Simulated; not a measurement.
# Magnetic state of SmClO from several starts

Aim: find out whether SmClO carries moments, and which collinear order costs least.

Calculated with an electronic-structure code; PBE with U = 6 eV on Sm f; plane-wave spin-polarised DFT, collinear, default PAW files, self-consistent single point.

The database entry behind the starting cell differs from later determinations by our own check (rounded inner coordinates), so it need not match the best structure at ambient conditions.

In doubt: a part-filled 4f shell, where there is one, can sit in one of many states, so energies may not be the lowest and differences between runs may mislead.

### Step 1. Set-up

It takes space group P4/nmm (No. 129, tetragonal). The conventional cell has a = 3.982 Å, b = 3.982 Å, c = 6.721 Å, α = 90.00°, β = 90.00°, γ = 90.00°. Nearest to Sm lie 4 O at 2.30 Å and 6 Cl at 3.09 to 3.63 Å and 4 Sm at 3.63 Å. Nearest to Cl lie 6 Sm at 3.09 to 3.63 Å. O has 4 Sm at 2.30 Å nearest. Farther neighbours and most contacts between anions are not listed.

### Step 2. Start 1: ferro ++

The first start has every moment pointing the same way.

input.yaml reads:

```yaml
crystal:
  lattice:
    - [3.982, 0.0, 0.0]
    - [0.0, 3.982, 0.0]
    - [0.0, 0.0, 6.721]
  atoms:
    - { symbol: Sm, position: [0.0, 0.5, 0.17], spin: 5.0 }
    - { symbol: Sm, position: [0.5, 0.0, 0.83], spin: 5.0 }
    - { symbol: Cl, position: [0.0, 0.5, 0.63] }
    - { symbol: Cl, position: [0.5, 0.0, 0.37] }
    - { symbol: O, position: [0.0, 0.0, 0.0] }
    - { symbol: O, position: [0.5, 0.5, 0.0] }
magnetization:
  spin_polarized: true
kpoints:
  mp_grid: { grid: [8, 8, 4] }
hamiltonian:
  xc: pbe
  hubbard: { sites: [{ species: Sm, l: f, u_eff: 6.0 }] }
scf:
  occupations: { method: fermi_dirac, width: 0.05 }
checkpoint:
  write: ground.run
  compress: false
  write_wavefunctions: false
  write_every: 100000
```

The run is started by

```
> dft run input.yaml --threads 4 --pin off --max-ram 8192MiB --backend cpu --events-out ev --progress --plain --runs-dir out
```

Numbers of over 12 decimals in the logs are rounded to 6 here.

The program printed:

```text
Sm: projections on atomic orbitals take those of the free atom [Kr 4d10] 4f6 5s2 5p6 5d0 6s2, of charge +0.00 (hamiltonian.pseudopotentials.projection_atoms); the dataset's partial waves leave at most 1.0e-3 of an orbital's norm unspanned inside its sphere
Cl: projections on atomic orbitals take those of the free atom [Ne] 3s2 3p5, of charge +0.00 (hamiltonian.pseudopotentials.projection_atoms); the dataset's partial waves leave at most 2.1e-7 of an orbital's norm unspanned inside its sphere
O: projections on atomic orbitals take those of the free atom [He] 2s2 2p4, of charge +0.00 (hamiltonian.pseudopotentials.projection_atoms); the dataset's partial waves leave at most 1.9e-8 of an orbital's norm unspanned inside its sphere
band count auto-derived: 43 (N_el = 58.0; filled up to band 29; 41 by the electrons, moments and atoms)
Engine: dft, aarch64-unknown-linux-gnu
Pseudopotentials: kind: paw
Pseudopotential: Sm, paw, valence charge 16, recommended cutoff 420 eV (normal), Sm.paw
Pseudopotential: Cl, paw, valence charge 7, recommended cutoff 420 eV (normal), Cl.paw
Pseudopotential: O, paw, valence charge 6, recommended cutoff 420 eV (normal), O.paw
Functional definition: PBE
  parameter kappa = 0.804
  parameter beta = 0.066725
  exchange = pbe_x(kappa = kappa, mu = beta*pi^2/3)
  correlation = pbe_c(beta = beta)
Crystal: 6 atoms, lattice volume = 106.570 Å³
Basis set: ecut = 420 eV, 2087 PW (Γ)
Bands: 48, of which v1, the nominal top of the filled ones, is band 29 counted from 1 (28 counted from 0)
Symmetry: 16 space group operations
Space group: P4/nmm (ITA 129), of the structure as read, at distance tolerance 4.7e-5 Å
Magnetic group: BNS 129.411 (UNI 1071), of the structure as read, at distance tolerance 4.7e-5 Å
k-points: 45 of 256
Non-local potential: Sm, projectors of the file, l = 0: 3, l = 1: 2, l = 2: 2, l = 3: 3
Non-local potential: Cl, projectors of the file, l = 0: 2, l = 1: 2, l = 2: 2
Non-local potential: O, projectors of the file, l = 0: 2, l = 1: 2, l = 2: 1
PAW form: soft (Blöchl's): semilocal exchange-correlation on the pseudo side does not see the compensation charge
PAW one-centre angular grid: Sm, 590 points (default); XC on 64 Gauss nodes
PAW one-centre angular grid: Cl, 110 points (default); XC on 64 Gauss nodes
PAW one-centre angular grid: O, 110 points (default); XC on 64 Gauss nodes
Initial density: superposition of atomic densities (chi_scale 0.1, normalization cell, long waves kept (reshape's long-wave potential 0.05 eV rms))
Initial wavefunctions: pseudopotential atomic-orbital guess
Functional: x = pbe(κ = 0.804, μ = 0.219515), c = pbe(β = 0.066725)
SCF iter   1: F=—  HF=-19796.022284 eV  |F-HF|=—  |Δ(HF+E_count)|=         —  Δρ=3.52e-2 (↑3.28e-2 ↓3.52e-2)  dr2=1.38e1  dr2_m=4.64e-2  M=10.033 μB ∫|m|=10.204 μB  β_m=0.30  ethr=3.10e-3  ⟨swp⟩=5.7  Hψ=16857  notcnv=0  defer=129
preconditioner: auto → Kerker (q_TF=auto, 2.465 Å⁻¹)  [metal: Δε(μ)=0.026 eV  Ē_g=13.213 eV  σ=0.050 eV  W_gap=0.13  n_scr=36 (ndim 8)  ℏωp=26.4 eV  f_vac=0.000  D(μ)=0.50/eV (n_scr^D=0)]
spin=Collinear: Kerker preconditioning applied to the charge; magnetization (m = ρ↑ − ρ↓) channel mixes plain (no charge-response kernel on spin).
SCF iter   2: F=—  HF=-19794.391713 eV  |F-HF|=—  |Δ(HF+E_count)|=    1.63e0  Δρ=2.31e-2 (↑2.11e-2 ↓2.31e-2)  dr2=6.56e0  dr2_m=4.08e-2  M=10.000 μB ∫|m|=10.131 μB  β_m=0.53  ethr=3.10e-3  ⟨swp⟩=3.5  Hψ=7865  notcnv=0  defer=7
preconditioner: auto → Resta (q_TF=auto, 2.465 Å⁻¹)  ε∞=4.9  [insulator: Δε(μ)=2.404 eV  Ē_g=13.429 eV  σ=0.050 eV  W_gap=1.00  n_scr=36 (ndim 8)  ℏωp=26.4 eV  f_vac=0.000  D(μ)=0.00/eV (n_scr^D=0)  ε∞_Penn≈4.9]
spin=Collinear: Resta preconditioning applied to the charge; magnetization (m = ρ↑ − ρ↓) channel mixes plain (no charge-response kernel on spin).
SCF iter   3: F=—  HF=-19792.972434 eV  |F-HF|=—  |Δ(HF+E_count)|=    1.42e0  Δρ=8.24e-3 (↑8.24e-3 ↓7.92e-3)  dr2=1.16e0  dr2_m=1.16e-3  M=10.000 μB ∫|m|=10.145 μB  β_m=0.63  ethr=3.10e-3  ⟨swp⟩=4.4  Hψ=9720  notcnv=0
SCF iter   4: F=—  HF=-19792.621809 eV  |F-HF|=—  |Δ(HF+E_count)|=   3.51e-1  Δρ=4.08e-3 (↑3.81e-3 ↓4.08e-3)  dr2=1.78e-1  dr2_m=7.27e-4  M=10.000 μB ∫|m|=10.163 μB  β_m=0.76  ethr=1.99e-3  ⟨swp⟩=3.3  Hψ=7995  notcnv=0  defer=2
SCF iter   5: F=—  HF=-19792.628868 eV  |F-HF|=—  |Δ(HF+E_count)|=   7.06e-3  Δρ=4.31e-3 (↑4.31e-3 ↓3.42e-3)  dr2=5.88e-2  dr2_m=3.58e-4  M=10.000 μB ∫|m|=10.204 μB  β_m=0.68  ethr=3.06e-4  ⟨swp⟩=4.4  Hψ=9849  notcnv=0
SCF iter   6: F=—  HF=-19792.630836 eV  |F-HF|=—  |Δ(HF+E_count)|=   1.97e-3  Δρ=1.26e-3 (↑1.09e-3 ↓1.26e-3)  dr2=3.83e-3  dr2_m=1.52e-4  M=10.000 μB ∫|m|=10.213 μB  β_m=0.77  ethr=1.01e-4  ⟨swp⟩=2.6  Hψ=8310  notcnv=0
SCF iter   7: F=—  HF=-19792.640329 eV  |F-HF|=—  |Δ(HF+E_count)|=   9.49e-3  Δρ=9.22e-4 (↑9.22e-4 ↓2.20e-4)  dr2=1.34e-3  dr2_m=2.04e-4  M=10.000 μB ∫|m|=10.242 μB  β_m=0.89  ethr=6.60e-6  ⟨swp⟩=2.1  Hψ=8589  notcnv=0
SCF iter   8: F=—  HF=-19792.641084 eV  |F-HF|=—  |Δ(HF+E_count)|=   7.54e-4  Δρ=1.53e-4 (↑1.28e-4 ↓1.53e-4)  dr2=2.09e-4  dr2_m=2.21e-6  M=10.000 μB ∫|m|=10.248 μB  β_m=0.89  ethr=2.31e-6  ⟨swp⟩=2.1  Hψ=6538  notcnv=0
SCF iter   9: F=—  HF=-19792.640952 eV  |F-HF|=—  |Δ(HF+E_count)|=   1.31e-4  Δρ=4.68e-5 (↑4.38e-5 ↓4.68e-5)  dr2=2.26e-5  dr2_m=1.68e-7  M=10.000 μB ∫|m|=10.248 μB  β_m=0.95  ethr=3.61e-7  ⟨swp⟩=2.4  Hψ=7150  notcnv=0
Symmetry: 4 space group operations
k-points: 63 of 256 (time reversal used)
Initial density: handed on by an earlier stage of this run
SCF iter   1: F=—  HF=-19792.766477 eV  |F-HF|=—  |Δ(HF+E_count)|=         —  Δρ=2.56e-2 (↑2.56e-2 ↓6.36e-4)  dr2=1.01e-1  dr2_m=1.66e-1  M=10.000 μB ∫|m|=10.282 μB  ethr=1.72e-6  ⟨swp⟩=9.3  Hψ=34748  notcnv=0  defer=246
iteration 1: the SCF starts in the orbital order of the open f shells that the search before it chose, by its bands or by converging an SCF in each of two, with that order's moments; the next order that was found lies 0.2 meV higher
preconditioner: auto → Resta (q_TF=auto, 2.465 Å⁻¹)  ε∞=4.6  [insulator: Δε(μ)=4.760 eV  Ē_g=13.849 eV  σ=0.050 eV  W_gap=1.00  n_scr=36 (ndim 8)  ℏωp=26.4 eV  f_vac=0.002  D(μ)=0.00/eV (n_scr^D=0)  ε∞_Penn≈4.6]
spin=Collinear: Resta preconditioning applied to the charge; magnetization (m = ρ↑ − ρ↓) channel mixes plain (no charge-response kernel on spin).
SCF iter   2: F=—  HF=-19792.781262 eV  |F-HF|=—  |Δ(HF+E_count)|=   1.48e-2  Δρ=1.72e-3 (↑1.72e-3 ↓1.55e-3)  dr2=9.18e-3  dr2_m=3.98e-4  M=10.000 μB ∫|m|=10.270 μB  β_m=0.30  ethr=1.72e-6  ⟨swp⟩=3.7  Hψ=19438  notcnv=0
SCF iter   3: F=—  HF=-19792.779095 eV  |F-HF|=—  |Δ(HF+E_count)|=   2.17e-3  Δρ=8.30e-4 (↑6.00e-4 ↓8.30e-4)  dr2=1.66e-3  dr2_m=1.75e-4  M=10.000 μB ∫|m|=10.273 μB  β_m=0.38  ethr=1.72e-6  ⟨swp⟩=2.1  Hψ=11259  notcnv=0
SCF iter   4: F=—  HF=-19792.778791 eV  |F-HF|=—  |Δ(HF+E_count)|=   3.04e-4  Δρ=4.29e-4 (↑1.59e-4 ↓4.29e-4)  dr2=2.67e-4  dr2_m=5.29e-5  M=10.000 μB ∫|m|=10.274 μB  β_m=0.59  ethr=1.72e-6  ⟨swp⟩=2.4  Hψ=10547  notcnv=0  defer=2
SCF iter   5: F=—  HF=-19792.778789 eV  |F-HF|=—  |Δ(HF+E_count)|=         —  Δρ=8.64e-5 (↑8.32e-5 ↓8.64e-5)  dr2=1.80e-5  dr2_m=3.30e-6  M=10.000 μB ∫|m|=10.273 μB  β_m=0.59  ethr=4.61e-7  ⟨swp⟩=2.3  Hψ=9417  notcnv=0  defer=81
Mixer restart at iter 5: flushing history
SCF iter   6: F=—  HF=-19792.778793 eV  |F-HF|=—  |Δ(HF+E_count)|=   4.31e-6  Δρ=5.79e-5 (↑5.79e-5 ↓3.96e-5)  dr2=5.44e-6  dr2_m=1.14e-6  M=10.000 μB ∫|m|=10.273 μB  β_m=0.80  ethr=3.10e-8  ⟨swp⟩=2.7  Hψ=9018  notcnv=0  defer=85
SCF iter   7: F=—  HF=-19792.778798 eV  |F-HF|=—  |Δ(HF+E_count)|=   5.04e-6  Δρ=5.22e-5 (↑5.22e-5 ↓4.91e-5)  dr2=9.65e-6  dr2_m=7.27e-8  M=10.000 μB ∫|m|=10.273 μB  β_m=0.67  ethr=9.37e-9  ⟨swp⟩=2.0  Hψ=9641  notcnv=0  defer=92
SCF iter   8: F=—  HF=-19792.778796 eV  |F-HF|=—  |Δ(HF+E_count)|=   2.01e-6  Δρ=9.25e-6 (↑9.25e-6 ↓7.99e-6)  dr2=7.92e-8  dr2_m=3.41e-8  M=10.000 μB ∫|m|=10.273 μB  β_m=0.84  ethr=1.72e-10  ⟨swp⟩=4.7  Hψ=22883  notcnv=0
SCF iter   9: F=-19792.778796 eV  HF=-19792.778796 eV  |F-HF|=3.19e-8  |Δ(HF+E_count)|=   1.60e-7  Δρ=2.94e-6 (↑2.94e-6 ↓1.48e-6)  dr2=1.07e-8  dr2_m=2.72e-9  M=10.000 μB ∫|m|=10.273 μB  ethr=1.37e-10  ⟨swp⟩=1.0  Hψ=16348  notcnv=0
SCF 1 converged in 9 iterations: F = -19792.778796 eV  dr2 = 1.07e-8
  greatest PAW one-centre occupation: 0.989 electrons in one spin orbital (limit 2), on the Sm atom at site 1 (counted from 0), in its partial waves of l = 0
SCF converged after 18 iterations (9 of them in the search for the orbital order of the open f shells)
Magnetization: 10.0000 μB (34.0000 up, 24.0000 down)
Absolute magnetization: 10.2710 μB (∫|ρ↑−ρ↓|, with the PAW one-centre terms)
Spin contamination: 0.0209 ħ² per cell (⟨S²⟩ above its minimum at these occupations)
Per-site moments (μB) at R_I (Å): [(4.863073, 0.946914), (4.863073, 0.946914), (-0.014864, 1.275310), (-0.014864, 1.275310), (-0.046696, 0.946914), (-0.046696, 0.946914)]
Free energy (F): -19792.778796 eV
Harris-Foulkes:  -19792.778796 eV  (|F-HF|=3.19e-8)
Internal energy: -19792.778796 eV  (E = F + TS)
E sigma→0 (E₀):  -19792.778796 eV
Fermi energy:    10.018487 eV
--- Per-component energies (eV) ---
  E_band       = -47.081636
  E_kinetic    = 1371.800696
  E_local      = -4520.567342  (includes V_loc(G=0)·N_el)
  E_nonlocal   = 889.531560
  E_hartree    = 1767.128724
  E_xc         = -732.156924
  E_vxc        = -840.053656  (∫ρ·V_xc dr)
  E_hubbard    = 0.922842  (on-site DFT+U / exact-exchange correction)
  E_vhub       = -28.778467  (the Hubbard potential's part of the band-sum identity)
  E_paw        = -14053.187982  (= ΣΔE_a)
  E_vpaw       = -453.269542  (= ΣTr[D̂ρ^β])
  E_aug_tail   = 0.005069  (compensation charges beyond the density's cutoff)
  E_ewald      = -4516.255438
  E_smearing   = -0.000000  (= −TS)
  E_closure    = 0.000000  (closes the sum)
  Σ components = -19792.778796   (vs F -19792.778796, Δ=0.00e0)
--- Band table (eV; the first three rows and the last of 126) ---
  k-point 0 ↑: bands = [... 25 lower, 6.4973, 6.5303, 6.9932, 6.9948, 7.7558, 7.8576, 8.3114, 8.8175, ... 15 higher]
  k-point 1 ↑: bands = [... 25 lower, 6.5224, 6.8368, 6.8680, 6.8862, 7.9074, 7.9796, 8.1584, 8.7496, ... 15 higher]
  k-point 2 ↑: bands = [... 25 lower, 6.5143, 6.6713, 6.7134, 7.1638, 7.9349, 8.0999, 8.1007, 8.6545, ... 15 higher]
  k-point 62 ↓: bands = [... 25 lower, 13.9179, 14.0555, 14.0604, 14.6618, 14.7159, 14.8021, 14.8911, 14.8928, ... 15 higher]
Occupation matrices written to <dir>
```

Wall time 60 s (4 threads of Arm Neoverse V1, shared host); peak memory 0.86 GiB; 3.8 min of CPU time.

Reading the cycles: dr2 is the Hartree energy of the density residual (eV), the measure of convergence; HF is the Harris–Foulkes estimate of the energy, which meets the free energy F at convergence.

Site moment by atom:

```csv
atom,site moment (μB)
Sm1,4.86
Sm2,4.86
Cl3,-0.01
Cl4,-0.01
O5,-0.05
O6,-0.05
```

The run ends ferromagnetic, with moments up to 4.86 μB.

(Continued in part 2 of 3.)

[Logs and program files are shortened in this print: banners, set-up blocks, solver, clock and traceback lines can be left out without a mark of their own.]

[Logs are printed without paths, hosts, clocks, repeated set-up lines and the standing remarks that a program may print on its own settings, such as how far it seeks lower states.]

[Hosts, paths, dates, database ids (printed as entryN), source tags and the programs' standing remarks are cut or masked in the printed files.]

[Where a cell is said to come from a database of computed structures, the database is the Materials Project.]
